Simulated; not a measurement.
# Quasiparticle gap of Sr2GaSbO6 (I4/m), part 2 of 3

Aim: the quasiparticle gap of Sr2GaSbO6 (I4/m), starting from LDA.

LDA, then G0W0 on it, plane waves, PAW. Known limits of the many-body steps: finite bands, screening cutoff and k mesh; no spin-orbit coupling in G0W0; d shells not analysed.

So far. Step 2 (Bands along the symmetry lines): Over mesh and path the gap is 1.206 eV, from k = (0.000, 0.000, 0.167) to k = Γ. The least direct gap found is 1.209 eV, at k = Γ. The pressure in this cell is -11 GPa; the cell is kept.

**3. The quasiparticle correction**

G0W0 replaces the xc potential by a self-energy built once from the orbitals of the start. Levels are corrected in the window of bands that the input names, at points of the mesh.

This step: G0W0 on LDA, plane waves, PAW; PAW set soft_1.

input.yaml reads:

```yaml
crystal:
  lattice:
    - [-2.797294, 2.797294, 4.052986]
    - [2.797294, -2.797294, 4.052986]
    - [2.797294, 2.797294, -4.052986]
  atoms:
    - { symbol: Sr, position: [0.75, 0.25, 0.5] }
    - { symbol: Sr, position: [0.25, 0.75, 0.5] }
    - { symbol: Ga, position: [0.0, 0.0, 0.0] }
    - { symbol: Sb, position: [0.5, 0.5, 0.0] }
    - { symbol: O, position: [0.791948, 0.708613, 0.500561] }
    - { symbol: O, position: [0.291387, 0.791948, 0.083335] }
    - { symbol: O, position: [0.708613, 0.208052, 0.916665] }
    - { symbol: O, position: [0.208052, 0.291387, 0.499439] }
    - { symbol: O, position: [0.747908, 0.747908, 0.0] }
    - { symbol: O, position: [0.252092, 0.252092, 0.0] }
kpoints:
  mp_grid: { grid: [4, 4, 4] }
hamiltonian:
  xc: lda
  pseudopotentials: { kind: paw, paw: { folder: soft_1 }, xc_functional: pbe }
scf:
  occupations: { method: fixed }
gw:
  n_empty_bands: 582
  ecut_chi: 160.0
  qp_bands: [v3, c3]
  qp_kpoints: band_edges
  screening: { model: contour_deformation }
```

Command:

```
> dft run input.yaml --threads 2 --pin off --max-ram 92160MiB --backend cuda --events-out ev --progress --plain --runs-dir out --devices 1 --max-vram 13GiB
```

Numbers of over 12 decimals in the logs are rounded to 6 here.

The program printed:

```text
GPUs: using 1 of 1 available (devices: 1).
[...]
GPU FFT provider: cuFFT
GPU libraries: cuBLAS 13.8.2, cuFFT 12.4.0, cuSOLVER 12.3.4
Crystal: 10 atoms, lattice volume = 126.856 Å³
Basis set: ecut = 420 eV, 2469 PW (Γ)
Bands: 52, of which v1, the nominal top of the filled ones, is band 42 counted from 1 (41 counted from 0)
Symmetry: 8 space group operations
[...]
k-points: 14 of 64
[...]
GPU buffer pool allocated for 64000 grid points (all kernels)
[...]
SCF iter   1: F=—  HF=-20273.840099 eV  |F-HF|=—  |Δ(HF+E_count)|=         —  Δρ=7.37e-2  dr2=6.78e0  ethr=3.10e-3  ⟨swp⟩=6.8  Hψ=3035  notcnv=0  defer=95
[...]
SCF iter  10: F=-20271.193743 eV  HF=-20271.193743 eV  |F-HF|=5.40e-9  |Δ(HF+E_count)|=   7.17e-8  Δρ=3.24e-6  dr2=1.43e-8  ethr=1.19e-10  ⟨swp⟩=16.1  Hψ=3694  notcnv=0
SCF 1 converged in 10 iterations: F = -20271.193743 eV  dr2 = 1.43e-8
[...]
NSCF: frozen V_eff on 14 k-points
the band table was solved once the SCF had ended and its energy, with any forces and stress, was formed, with the checks that follow a solve (3006 applications of the Hamiltonian). They found nothing against the state; the energy, forces and stress were not computed again (output.eigenvalues in the input reference)
[...]
G₀W₀ screening: q 1/14
[... further progress lines ...]
[...]
SCF converged after 10 iterations
Free energy (F): -20271.193743 eV
[...]
Internal energy: -20271.193743 eV  (E = F + TS)
E sigma→0 (E₀):  -20271.193743 eV
Fermi energy:    8.937302 eV
[...]
--- Band table (eV; the first three rows and the last of 14) ---
  k-point 0: bands = [... 38 lower, 8.3308, 8.3308, 8.9371, 8.9371, 10.1452, 14.3518, 14.5938, 14.7209, ... 6 higher]
  k-point 1: bands = [... 38 lower, 8.1638, 8.3143, 8.3563, 8.9373, 11.5306, 15.1705, 15.4177, 15.4473, ... 6 higher]
  k-point 2: bands = [... 38 lower, 7.8308, 7.8612, 8.0999, 8.9222, 13.2637, 16.0749, 16.0828, 16.2961, ... 6 higher]
  k-point 13: bands = [... 38 lower, 7.8917, 8.1095, 8.1095, 8.9026, 13.4382, 15.7790, 15.8672, 16.0600, ... 6 higher]
--- G₀W₀: contour deformation, 7 samples at zero and on the imaginary axis and 3 off it, 64 q-points, 582 empty bands' worth ---
  eigenvalues of the whole cell's RPA ε∞ on this k-mesh (on a slab, of 1 + 4πα/V) = 4.6635, 4.6762, 4.6762; static W/v taken at q = 0 is 0.214041
  bands read: the sum over 624 bands ends inside a degenerate multiplet in 1 slot, whose members it reads at an even weight; the widest, k=13: bands 624 to 625 (counted from 1) at 1/2 each
  gw.qp_kpoints: band_edges: 14 of 14 stored k-points solved, in 1 pass; an edge of the gap read off the rows below is read off those points alone
  `?` marks the rows in doubt; gw_qp.tsv's column doubts and the gw_qp event give each row's grounds
    ik  band        ε_KS         Σx   Σc(E_QP)       V_xc       Z   E_QP_lin       E_QP  E_QP is
     0    40      8.3308   -25.8235     4.4882   -20.6973  0.7389     7.6830     7.6928  root
     0    41      8.9371   -26.2560     4.7187   -20.8508  0.7433     8.2406     8.2507  root
     0    42      8.9371   -26.2560     4.7187   -20.8508  0.7433     8.2406     8.2507  root
     0    43     10.1452   -16.8430    -2.3555   -20.0201  0.7915    10.9733    10.9668  root
     0    44     14.3518    -6.3148    -4.4971   -11.9013  0.8311    15.4655    15.4413  root
     0    45     14.5938    -9.2119    -4.5576   -14.8923  0.8185    15.7442    15.7166  root
     1    40      8.3143   -25.4194     4.7069   -19.9843  0.7394     7.5721     7.5862  root
     1    41      8.3563   -25.7386     4.6837   -20.3744  0.7352     7.6625     7.6758  root
     1    42      8.9373   -26.2581     4.7240   -20.8467  0.7430     8.2398     8.2500  root
     1    43     11.5306   -16.0591    -3.3839   -20.5194  0.7921    12.6278    12.6071  root
     1    44     15.1705    -7.7140    -4.5776   -13.4406  0.8197    16.3530    16.3195  root
     1    45     15.4177    -9.2375    -4.7096   -15.1209  0.8096    16.6302    16.5915  root
     2    40      7.8612   -25.1189     4.6406   -19.7497  0.7389     7.1191     7.1326  root
     2    41      8.0999   -26.5566     4.3572   -21.5709  0.7402     7.4610     7.4714  root
     2    42      8.9222   -26.2091     4.7216   -20.7986  0.7428     8.2231     8.2334  root
     2    43     13.2637   -16.5724    -4.1200   -21.9608  0.7725    14.5611    14.5321  root
     2    44     16.0749   -14.5125    -5.4435   -21.4497  0.7513    17.5925    17.5685  root
     2    45     16.0828    -9.1048    -4.6788   -15.0289  0.8050    17.3599    17.3281  root
     3    40      8.4189   -25.6113     4.5514   -20.4073  0.7371     7.7543     7.7662  root
     3    41      8.6532   -25.9260     4.6303   -20.6095  0.7424     7.9564     7.9671  root
     3    42      8.7550   -26.0700     4.7125   -20.6591  0.7423     8.0458     8.0566  root
     3    43     11.2020   -16.1053    -3.1997   -20.3382  0.7924    12.2518    12.2353  root
     3    44     14.6697   -11.0658    -4.6723   -16.9128  0.8001    15.8789    15.8444  root
     3    45     14.9624    -6.8099    -4.5698   -12.5123  0.8253    16.1257    16.0949  root
     4    40      8.1100   -25.6269     4.6147   -20.3315  0.7346     7.4157     7.4293  root
     4    41      8.2840   -25.7560     4.7266   -20.3300  0.7351     7.5704     7.5848  root
     4    42      8.7512   -26.0913     4.6993   -20.6967  0.7422     8.0451     8.0559  root
     4    43     12.9408   -15.9887    -4.0574   -21.2832  0.7784    14.2063    14.1779  root
     4    44     14.7095   -13.5331    -4.7449   -19.5893  0.7814    16.0453    16.0208  root
     4    45     16.1164    -8.3248    -4.7335   -14.3004  0.8100    17.3899    17.3586  root
     5    40      8.1466   -25.6632     4.7418   -20.2180  0.7329     7.4283     7.4433  root
     5    41      8.2340   -25.6600     4.6768   -20.2861  0.7359     7.5226     7.5368  root
     5    42      8.7455   -26.0936     4.7028   -20.6947  0.7421     8.0385     8.0494  root
     5    43     12.9549   -16.0470    -4.0511   -21.3360  0.7782    14.2209    14.1927  root
     5    44     14.6634   -13.3618    -4.7441   -19.4102  0.7828    15.9920    15.9676  root
     5    45     16.0749    -8.5308    -4.7265   -14.5012  0.8087    17.3499    17.3189  root
     6    40      8.3764   -25.8732     4.5758   -20.6179  0.7405     7.6858     7.6970  root
     6    41      8.4450   -25.8011     4.7122   -20.3788  0.7399     7.7224     7.7348  root
     6    42      8.5484   -25.9379     4.5924   -20.6733  0.7408     7.8656     7.8764  root
     6    43     12.7183   -15.5479    -4.0753   -20.8472  0.7817    13.9727    13.9424  root ?
     6    44     13.7137   -13.2473    -4.4547   -18.9314  0.7962    14.9715    14.9431  root
[...]
9    45     15.2946   -10.2448    -4.6497   -16.0999  0.8013    16.5428    16.5000  root ?
[...]
10    45     15.8114    -7.8666    -4.6305   -13.7115  0.8134    17.0648    17.0258  root ?
[...]
11    44     14.7639   -13.6655    -4.7639   -19.7443  0.7762    16.1003    16.0788  root
    11    45     15.8589    -9.7796    -4.6843   -15.6707  0.8061    17.1043    17.0657  root ?
    12    40      7.9885   -25.6078     4.5591   -20.3780  0.7350     7.3044     7.3178  root
    12    41      8.4965   -25.9152     4.7044   -20.5305  0.7351     7.8036     7.8163  root
    12    42      8.5039   -25.7278     4.7543   -20.2436  0.7405     7.7608     7.7739  root
    12    43     13.5951   -16.5982    -4.3173   -22.2297  0.7652    14.9403    14.9092  root
    12    44     14.9329   -13.9410    -4.8365   -20.1349  0.7770    16.3194    16.2902  root
    12    45     16.2365    -8.5493    -4.7147   -14.5367  0.8077    17.5429    17.5093  root
    13    40      8.1095   -25.4937     4.6800   -20.1399  0.7324     7.4220     7.4357  root
    13    41      8.1095   -25.4937     4.6800   -20.1399  0.7324     7.4220     7.4357  root
    13    42      8.9026   -26.3537     4.6399   -21.0659  0.7390     8.2449     8.2548  root
    13    43     13.4382   -16.7043    -4.1817   -22.1778  0.7704    14.7643    14.7299  root
    13    44     15.7790    -8.4941    -4.5245   -14.2535  0.8092    17.0462    17.0138  root
    13    45     15.8672    -8.8554    -4.5930   -14.6548  0.8098    17.1142    17.0735  root ?
```

Run time: 44 s. Hardware: 1 × NVIDIA H100 80GB HBM3 (shared by 6 runs) with 2 threads of AMD EPYC 7R13 (Zen 3), shared host; peak memory 2.6 GiB.

Numbers from this step:

- bands summed: 624
- RPA ε∞ on this mesh (eigenvalues): 4.664, 4.676, 4.676
- plane waves in the screening matrix: 577
- q-points in the mesh: 64
- G0W0 gap over the corrected points: 2.712 eV
- k of the valence top: -0.5, -0.5, -0.5
- k of the conduction bottom: 0, 0, 0
- starting gap on the mesh: 1.208 eV
- Z at the valence top: 0.7390
- Z at the conduction bottom: 0.7915
- least direct G0W0 gap over the corrected points: 2.716 eV

Over all 14 irreducible mesh points the G0W0 gap is 2.712 eV, from k = (-0.500, -0.500, -0.500) to k = Γ. The LDA gap of this run on the mesh is 1.208 eV. Other states bound it: the two that bound the G0W0 gap lie 1.243 eV apart in LDA, so state for state the correction is 2.712 − 1.243 = +1.469 eV, while gap against gap it is 2.712 − 1.208 = +1.504 eV. The start of this run differs from the step before in mesh (6×6×6 and 4×4×4). The program marks 5 of the 84 corrected levels as in doubt (Σc rises), neither edge state among them.

Labels follow the order of the start: v1 is the top filled band, c1 the lowest empty one; levels that stay degenerate share a row, the window can cut a multiplet, doubted levels are not marked in this list, bands outside the window were not corrected, and the list may be a part of the corrected levels. Levels before and after the correction, in eV, zero at the valence-band top of each column:

|  | conduction bottom | valence top |
| --- | --- | --- |
| Kohn-Sham | 1.21 | 0.00 |
| G0W0 | 2.71 | 0.00 |

```csv
,level,occupation,energy (eV)
Kohn-Sham,Γ v3,2,-0.606
Kohn-Sham,Γ v2-v1,2,0.000
Kohn-Sham,Γ c1,0,1.208
Kohn-Sham,Γ c2,0,5.415
Kohn-Sham,Γ c3,0,5.656
Kohn-Sham,(-0.5 -0.5 -0.5) v3-v2,2,-0.828
Kohn-Sham,(-0.5 -0.5 -0.5) v1,2,-0.035
Kohn-Sham,(-0.5 -0.5 -0.5) c1,0,4.501
Kohn-Sham,(-0.5 -0.5 -0.5) c2,0,6.842
Kohn-Sham,(-0.5 -0.5 -0.5) c3,0,6.930
G0W0,Γ v3,2,-0.562
G0W0,Γ v2-v1,2,-0.004
G0W0,Γ c1,0,2.712
G0W0,Γ c2,0,7.187
G0W0,Γ c3,0,7.462
G0W0,(-0.5 -0.5 -0.5) v3-v2,2,-0.819
G0W0,(-0.5 -0.5 -0.5) v1,2,0.000
G0W0,(-0.5 -0.5 -0.5) c1,0,6.475
G0W0,(-0.5 -0.5 -0.5) c2,0,8.759
G0W0,(-0.5 -0.5 -0.5) c3,0,8.819
```

The parts of the quasiparticle energy for the two states that bound the G0W0 gap, in eV on the run's own scale (QP = start + Σx + Σc − Vxc, with Σc at the quasiparticle energy):

| edge | k | band | start | Σx | Σc | Vxc | Z | QP |
| --- | --- | --- | --- | --- | --- | --- | --- | --- |
| valence top | (-0.500, -0.500, -0.500) | 42 | 8.903 | −26.354 | 4.640 | −21.066 | 0.739 | 8.255 |
| conduction bottom | Γ | 43 | 10.145 | −16.843 | −2.356 | −20.020 | 0.791 | 10.967 |

[end of part 2 of 3]

[Paths, hosts, dates, memory and timing lines, banners, echoed tables and standing remarks are left out of the program output.]

[Logs are printed without paths, hosts, clocks, repeated set-up lines and the standing remarks that a program may print on its own settings, such as how far it seeks lower states.]

[Runs of the session that timed out or met a known fault of the program may be left out.]

[Cells called generated may have been cut or substituted from an entry of the Crystallography Open Database or the Materials Project.]

[Hosts, paths, dates, database ids (printed as entryN), source tags and the programs' standing remarks are cut or masked in the printed files.]

[Where an RPA ε∞ is given, it is that of the G0W0 mesh and is not shown converged in it. Names of k-points follow the symmetry that the program found, which can be lower than the space group named. Band edges on a path are those of the sampled points; other points can move an edge, and change direct to indirect where valleys lie close.]

[Hybrid gaps are those of their k-mesh and are not shown converged in it.]
